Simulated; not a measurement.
# From PBEsol to G0W0: GaS (layers cut from the bulk crystal), part 2 of 2

Aim: the quasiparticle gap of GaS (layers cut from the bulk crystal), starting from PBEsol.

PBEsol, then G0W0 on it, plane waves, PAW. Known limits of the many-body steps: not at the basis limit; coarse mesh for a sheet; no spin-orbit coupling.

So far. Step 3 (Bands along the symmetry lines): The gap is indirect, with the least direct gap 0.19 eV higher.

## Step 4: G0W0 on the 6×6×1 mesh

Now the one-shot GW correction: screening in the RPA, then the self-energy of the levels asked for. This step takes PAW set soft_1 files.

This step: G0W0 on PBEsol, plane waves, PAW; PAW set soft_1.

input.yaml

```yaml
crystal:
  lattice:
    - [3.5464086612, 0.0, 0.0]
    - [-1.7732043306, 3.0712799928, 0.0]
    - [0.0, 0.0, 47.4]
  atoms:
    - { symbol: S, position: [0.7619484638, 0.2380515363, 0.3722619839] }
    - { symbol: Ga, position: [0.0952817971, 0.9047182029, 0.3952999891] }
    - { symbol: Ga, position: [0.0952817971, 0.9047182029, 0.4463243284] }
    - { symbol: S, position: [0.4286151304, 0.5713848696, 0.4692752707] }
    - { symbol: S, position: [0.0952817971, 0.9047182029, 0.5307247293] }
    - { symbol: Ga, position: [0.4286151304, 0.5713848696, 0.5536756716] }
    - { symbol: Ga, position: [0.4286151304, 0.5713848696, 0.6047000109] }
    - { symbol: S, position: [0.7619484638, 0.2380515363, 0.6277380161] }
  periodic: [true, true, false]
kpoints:
  mp_grid: { grid: [6, 6, 1] }
hamiltonian:
  xc: pbesol
  pseudopotentials: { kind: paw, paw: { folder: soft_1 }, xc_functional: pbe }
scf:
  occupations: { method: fixed }
  convergence: { dr2_threshold: 1.0e-10 }
gw:
  n_empty_bands: 414
  ecut_chi: 50.0
  qp_bands: [v2, c2]
  qp_kpoints: band_edges
  screening: { model: contour_deformation }
```

Run with:

```bash
$ dft run input.yaml --threads 4 --pin off --max-ram 17510MiB --backend cpu --events-out ev --progress --plain --runs-dir out
```

Numbers of over 12 decimals in the logs are rounded to 6 here.

What it wrote:

```text
[...]
Crystal: 8 atoms, lattice volume = 516.281 Å³
Basis set: ecut = 420 eV, 9957 PW (Γ)
Bands: 46, of which v1, the nominal top of the filled ones, is band 38 counted from 1 (37 counted from 0)
Symmetry: 12 space group operations
[...]
k-points: 7 of 36
[...]
SCF iter   1: F=—  HF=-18518.349595 eV  |F-HF|=—  |Δ(HF+E_count)|=         —  Δρ=2.41e-2  dr2=3.10e0  ethr=3.10e-3  ⟨swp⟩=7.0  Hψ=1500  notcnv=0  defer=37
[...]
SCF iter  14: F=-18517.550232 eV  HF=-18517.550232 eV  |F-HF|=4.22e-10  |Δ(HF+E_count)|=  6.55e-11  Δρ=7.52e-8  dr2=5.99e-11  ethr=1.00e-12  ⟨swp⟩=3.7  Hψ=893  notcnv=0
SCF 1 converged in 14 iterations: F = -18517.550232 eV  dr2 = 5.99e-11
[...]
G₀W₀ screening: q 1/7
[... further progress lines ...]
SCF converged after 14 iterations
Free energy (F): -18517.550232 eV
[...]
Internal energy: -18517.550232 eV  (E = F + TS)
E sigma→0 (E₀):  -18517.550232 eV
Fermi energy:    -5.885764 eV
[...]
--- Band table (eV; the first three rows and the last of 7) ---
  k-point 0: bands = [... 34 lower, -6.9235, -6.9235, -6.7448, -5.8858, -3.6634, -3.2698, -2.5571, -2.3940, ... 4 higher]
  k-point 1: bands = [... 34 lower, -7.3491, -7.2755, -6.4742, -5.9231, -2.7615, -2.6300, -1.9788, -1.9252, ... 4 higher]
  k-point 2: bands = [... 34 lower, -7.9717, -7.8748, -6.7158, -6.6093, -3.6405, -3.2899, -2.9290, -2.7306, ... 4 higher]
  k-point 6: bands = [... 34 lower, -8.2034, -8.1872, -7.5760, -7.5760, -3.2175, -2.9128, -2.9128, -2.5778, ... 4 higher]
  ° read free of the cell's end (the report's vacuum.weakly_bound_levels)
--- G₀W₀: contour deformation, 6 samples at zero and on the imaginary axis and 2 off it, 36 q-points, 414 empty bands' worth ---
  eigenvalues of the whole cell's RPA ε∞ on this k-mesh (on a slab, of 1 + 4πα/V) = 1.2605, 2.9837, 2.9837; static W/v taken at q = 0 is 0.469953
  gw.qp_kpoints: band_edges: 5 of 7 stored k-points solved, in 1 pass; an edge of the gap read off the rows below is read off those points alone
    valence top: of the k-points left out ik 5 came nearest to being solved in a further pass, in band 38 (counted from 1, as in the quasiparticle table): it holds the edge there only if its correction is more favourable than any solved in that band by at least 1.060 eV; those differ by 0.088 eV
    conduction bottom: of the k-points left out ik 5 came nearest to being solved in a further pass, in band 39 (counted from 1, as in the quasiparticle table): it holds the edge there only if its correction is more favourable than any solved in that band by at least 0.563 eV; those differ by 0.438 eV
    ik  band        ε_KS         Σx   Σc(E_QP)       V_xc       Z   E_QP_lin       E_QP  E_QP is
     0    37     -6.7448   -16.4638     1.8670   -14.0517  0.7621    -7.2951    -7.2899  root
     0    38     -5.8858   -16.9022     1.6177   -14.8955  0.7701    -6.2766    -6.2747  root
     0    39     -3.6634   -10.2440    -3.4546   -14.6883  0.7909    -2.6610    -2.6737  root
     0    40     -3.2698   -10.3365    -3.5122   -14.8875  0.7857    -2.2156    -2.2310  root
     1    37     -6.4742   -16.6567     1.8311   -14.3199  0.7656    -6.9838    -6.9799  root
     1    38     -5.9231   -17.2535     1.7335   -15.1135  0.7690    -6.3318    -6.3296  root
     1    39     -2.7615    -9.5856    -3.6551   -14.2625  0.7844    -1.7233    -1.7396  root
     1    40     -2.6300    -9.7152    -3.6917   -14.4639  0.7817    -1.5548    -1.5732  root
     2    37     -6.7158   -16.7462     1.8249   -14.4594  0.7650    -7.1811    -7.1778  root
     2    38     -6.6093   -17.0252     1.8640   -14.7048  0.7648    -7.0689    -7.0657  root
     2    39     -3.6405    -7.9643    -3.3904   -12.0663  0.7940    -2.9224    -2.9289  root
     2    40     -3.2899    -8.7541    -3.4386   -13.0390  0.7879    -2.4333    -2.4436  root
     3    37     -7.3955   -16.7467     2.1470   -14.0876  0.7543    -7.9127    -7.9075  root
     3    38     -7.0883   -16.8784     1.9863   -14.4154  0.7611    -7.5687    -7.5650  root
     3    39     -3.8287    -8.2249    -3.2426   -12.0514  0.7922    -3.2405    -3.2447  root
     3    40     -3.6839    -9.3300    -3.3902   -13.6992  0.7912    -2.6924    -2.7050  root
     4    37     -6.4430   -16.9566     1.8195   -14.6726  0.7665    -6.9107    -6.9075  root
     4    38     -6.3131   -17.2620     1.8436   -14.9860  0.7663    -6.7481    -6.7455  root
     4    39     -2.5588    -8.2408    -3.5748   -12.5933  0.7843    -1.7712    -1.7811  root
     4    40     -2.3586    -8.5548    -3.6136   -12.9909  0.7804    -1.5243    -1.5362  root
```

The job ended after 4.2 min (4 threads of Arm Neoverse V2, shared host; peak memory 3.5 GiB; 16 min of CPU time).

Numbers from this step:

```
bands summed                                 : 452
plane waves in the screening matrix          : 391
q-points in the mesh                         : 36
G0W0 gap on the mesh                         : 3.030 eV
k of the valence top                         : 0, 0, 0
k of the conduction bottom                   : 0, -0.5, 0
starting gap on the mesh                     : 2.057 eV
Z at the valence top                         : 0.7701
Z at the conduction bottom                   : 0.7922
least direct G0W0 gap on the computed points : 3.601 eV
```

The gap on the mesh goes from 2.06 eV to 3.03 eV, a correction of +0.97 eV. Between the two edge states, bare exchange in place of the xc potential would open the gap by 5.83 eV, and correlation takes back 4.86 eV. The start differs from the 2.03 eV found before because this mesh misses an edge.

Limits: finite bands, cutoff and mesh; coarse mesh for a sheet; no spin-orbit coupling. v1 is the top filled band, c1 the lowest empty one. Levels before and after the correction, in eV, zero at the valence-band top of each column:

```
           conduction bottom  valence top
Kohn-Sham               2.06         0.00
     G0W0               3.03         0.00
```

```
                   level  occupation  energy (eV)
Kohn-Sham           Γ v2           2       -0.859
Kohn-Sham           Γ v1           2        0.000
Kohn-Sham           Γ c1           0        2.222
Kohn-Sham           Γ c2           0        2.616
Kohn-Sham  (0 -0.5 0) v2           2       -1.510
Kohn-Sham  (0 -0.5 0) v1           2       -1.202
Kohn-Sham  (0 -0.5 0) c1           0        2.057
Kohn-Sham  (0 -0.5 0) c2           0        2.202
     G0W0           Γ v2           2       -1.015
     G0W0           Γ v1           2        0.000
     G0W0           Γ c1           0        3.601
     G0W0           Γ c2           0        4.044
     G0W0  (0 -0.5 0) v2           2       -1.633
     G0W0  (0 -0.5 0) v1           2       -1.290
     G0W0  (0 -0.5 0) c1           0        3.030
     G0W0  (0 -0.5 0) c2           0        3.570
```

How the two edges are built up, in eV (the quasiparticle level is the starting level plus Σx plus Σc less Vxc):

```
 run               edge  start      Σx     Σc     Vxc     Z     QP
G0W0        valence top  -5.89  -16.90   1.62  -14.90  0.77  -6.27
G0W0  conduction bottom  -3.83   -8.22  -3.24  -12.05  0.79  -3.24
```

The mesh misses an edge: the PBEsol gap is 2.06 eV on it and 2.03 eV over path and its own mesh together. Taking the shift of +0.97 eV as rigid gives 3.00 eV for the zone.

## Step 5: What spin-orbit coupling does to the gap

The many-body steps leave out spin-orbit coupling, so its effect is taken from a two-component run, with twice the bands.

This step: DFT, PBEsol with spin-orbit coupling, plane waves, PAW; PAW set soft_1.

Edit input.yaml of step 4 so:

```diff
@@ -17,13 +17,25 @@
   mp_grid: { grid: [6, 6, 1] }
+  band_path:
+    path:
+      - [0.0, 0.0, 0.0]
+      - [0.5, 0.0, 0.0]
+      - [0.3333333333, 0.3333333333, 0.0]
+      - [0.1, 0.0, 0.0]
+    npoints: 1
 hamiltonian:
   xc: pbesol
-  pseudopotentials: { kind: paw, paw: { folder: soft_1 }, xc_functional: pbe }
+  pseudopotentials: { kind: paw_fr, paw: { folder: soft_1 }, xc_functional: pbe }
 scf:
   occupations: { method: fixed }
-  convergence: { dr2_threshold: 1.0e-10 }
-gw:
-  n_empty_bands: 414
-  ecut_chi: 50.0
-  qp_bands: [v2, c2]
-  qp_kpoints: band_edges
-  screening: { model: contour_deformation }
+  n_extra_bands: 12
+magnetization:
+  noncollinear: true
+  spin_orbit: true
+output:
+  eigenvalues: true
+  forces: true
+  stress: true
+  write_density: true
+  write_potential: true
+  elf: true
+  volumetric_format: npy
```

What it wrote:

```text
[...]
non-collinear run that drives no moment, with spin-orbit: no starting moment large enough to seed its density (crystal.atoms[].spin), no starting occupations that ask for one, no magnetisation constraint and no magnetic field, so the semilocal B_xc is pinned to zero
Crystal: 8 atoms, lattice volume = 516.281 Å³
Basis set: ecut = 420 eV, 9957 PW (Γ), exchange–correlation on 48×48×640 points (8 copies of the dense FFT grid, shifted against one another)
Bands: 88, of which v1, the nominal top of the filled ones, is band 76 counted from 1 (75 counted from 0)
Symmetry: 12 space group operations + 12 with time reversal
[...]
k-points: 7 of 36
Projection manifold: j_resolved (fully-relativistic pseudo-atomic orbitals)
[...]
SCF iter   1: F=—  HF=-18518.666220 eV  |F-HF|=—  |Δ(HF+E_count)|=         —  Δρ=2.41e-2  dr2=3.08e0  dr2_m=0.00e0 (ungated)  ethr=3.10e-3  |M|=0.00e0 ∫|m|=0.00e0 μB  |m|>n=0.0e0 m-floor=0.0e0 τ_xc=0.0e0  β_m=0.30  ⟨swp⟩=7.3  Hψ=1685  notcnv=0  defer=50
[...]
spin=Noncollinear: Resta preconditioning applied to the charge; magnetization (m_x, m_y, m_z) channels mix plain (no charge-response kernel on spin).
SCF iter   2: F=—  HF=-18518.046840 eV  |F-HF|=—  |Δ(HF+E_count)|=   6.19e-1  Δρ=1.62e-2  dr2=1.03e0  dr2_m=0.00e0 (ungated)  ethr=3.10e-3  |M|=0.00e0 ∫|m|=0.00e0 μB  |m|>n=0.0e0 m-floor=0.0e0 τ_xc=0.0e0  β_m=0.48  ⟨swp⟩=2.9  Hψ=496  notcnv=0  defer=46
[...]
site 3: m = (+0.0000, +0.0000, +0.0000) μB, |m| = 0.0000 μB  (R = 0.96 Å)
  site 4: m = (+0.0000, +0.0000, +0.0000) μB, |m| = 0.0000 μB  (R = 0.96 Å)
  site 5: m = (+0.0000, +0.0000, +0.0000) μB, |m| = 0.0000 μB  (R = 0.96 Å)
  site 6: m = (+0.0000, +0.0000, +0.0000) μB, |m| = 0.0000 μB  (R = 0.96 Å)
  site 7: m = (+0.0000, +0.0000, +0.0000) μB, |m| = 0.0000 μB  (R = 0.96 Å)
Free energy (F): -18517.874914 eV
[...]
Internal energy: -18517.874914 eV  (E = F + TS)
E sigma→0 (E₀):  -18517.874914 eV
Fermi energy:    -5.883478 eV
[...]
--- Forces (eV/Å), atoms counted from 1 ---
  atom   1  S     -0.00000000    -0.00000000    -0.05795218
  atom   2  Ga    -0.00000000    -0.00000000    -0.04317720
  atom   3  Ga     0.00000000     0.00000000    -0.02525857
  atom   4  S      0.00000000     0.00000000    -0.00562125
  atom   5  S     -0.00000000    -0.00000000     0.00562125
  atom   6  Ga     0.00000000    -0.00000000     0.02525857
  atom   7  Ga     0.00000000     0.00000000     0.04317720
  atom   8  S      0.00000000     0.00000000     0.05795218
  max |Σ_I F_I| component: 1.39e-17 eV/Å
--- 2D stress c σ (N/m, compression-positive) ---
        2.569824      -0.000000       0.000000
        0.000000       2.569824       0.000000
        0.000000       0.000000       0.000000
  P = ½ c Tr σ = 2.5698 N/m
--- Band table (eV; the first three rows and the last of 7) ---
  k-point 0: bands = [... 72 lower, -6.7374, -6.7374, -5.8835, -5.8835, -3.6629, -3.6629, -3.2696, -3.2696, ... 8 higher]
  k-point 1: bands = [... 72 lower, -6.4730, -6.4730, -5.9223, -5.9223, -2.7618, -2.7618, -2.6303, -2.6303, ... 8 higher]
  k-point 2: bands = [... 72 lower, -6.7152, -6.7152, -6.6086, -6.6086, -3.6405, -3.6405, -3.2899, -3.2899, ... 8 higher]
  k-point 6: bands = [... 72 lower, -7.5778, -7.5778, -7.5746, -7.5746, -3.2176, -3.2176, -2.9251, -2.9251, ... 8 higher]
[key lines of the parts left out:]
SCF converged after 10 iterations
Magnetization: |M| = 0.0000 μB,  M = (+0.0000, +0.0000, +0.0000) μB
```

The job ended after 48 s (4 threads; peak memory 2.8 GiB; 3.2 min of CPU time).

This step gave:

| Item | Value |
| --- | --- |
| gap | 2.029 eV |
| valence top at | k = (0.100, 0.000, 0.000) |
| conduction bottom at | M |
| least direct gap | 2.221 eV |
| cell height | 47.40 Å |
| thickness between outer atoms | 12.11 Å |
| ionisation potential (top face) | 5.858 eV |
| electron affinity (top face) | 3.828 eV |

The gap is that of PBEsol.

With spin-orbit coupling the PBEsol gap goes from 2.030 eV to 2.029 eV, a change of −0.001 eV, read at the same corners and edge points and on the mesh. Added to the G0W0 gap, 3.003 eV (3.030 eV on the mesh, less 0.027 eV for edges off it), it gives 3.002 eV.

## Step 6: Results

| Quantity | Value |
| --- | --- |
| PBEsol gap | 2.03 eV, indirect |
| G0W0 gap on the mesh | 3.03 eV, from k = Γ to k = (0.000, -0.500, 0.000) |
| G0W0 gap over the zone (rigid shift) | 3.00 eV |
| with the spin-orbit change | 3.00 eV |
| GW settings | 6×6×1 mesh, 414 empty bands, screening to 50 eV, PAW set soft_1 files |
| known limits | not at the basis limit; coarse mesh for a sheet |

**Reading.** The correction moves the gap on the mesh from 2.06 eV to 3.03 eV (+0.97 eV): the valence edge shifts by −0.39 eV and the conduction edge by +0.58 eV on the run's own scale; in a sheet such absolute shifts are far from their band limit. Z is 0.77 and 0.79 at the edges, as usual for well-defined quasiparticles. The GW step took 4.2 min, about 26 times the 9.7 s of the PBEsol step. The run is at finite bands, cutoff and mesh; with a second rung (211 bands and 28 eV gave 2.95 eV, 452 bands and 50 eV 3.03 eV), a line in one over the bands estimates the limit at 3.10 eV on this mesh. The mesh in the plane is coarse for a sheet; gap and any exciton binding can still move on denser ones.

[Paths, hosts, dates, memory and timing lines, banners, echoed tables and standing remarks are left out of the program output.]

[Logs are printed without paths, hosts, clocks, repeated set-up lines and the standing remarks that a program may print on its own settings, such as how far it seeks lower states.]

[Runs of the session that timed out or met a known fault of the program may be left out.]

[Cells called generated may have been cut or substituted from an entry of the Crystallography Open Database or the Materials Project.]

[Hosts, paths, dates, database ids (printed as entryN), source tags and the programs' standing remarks are cut or masked in the printed files.]
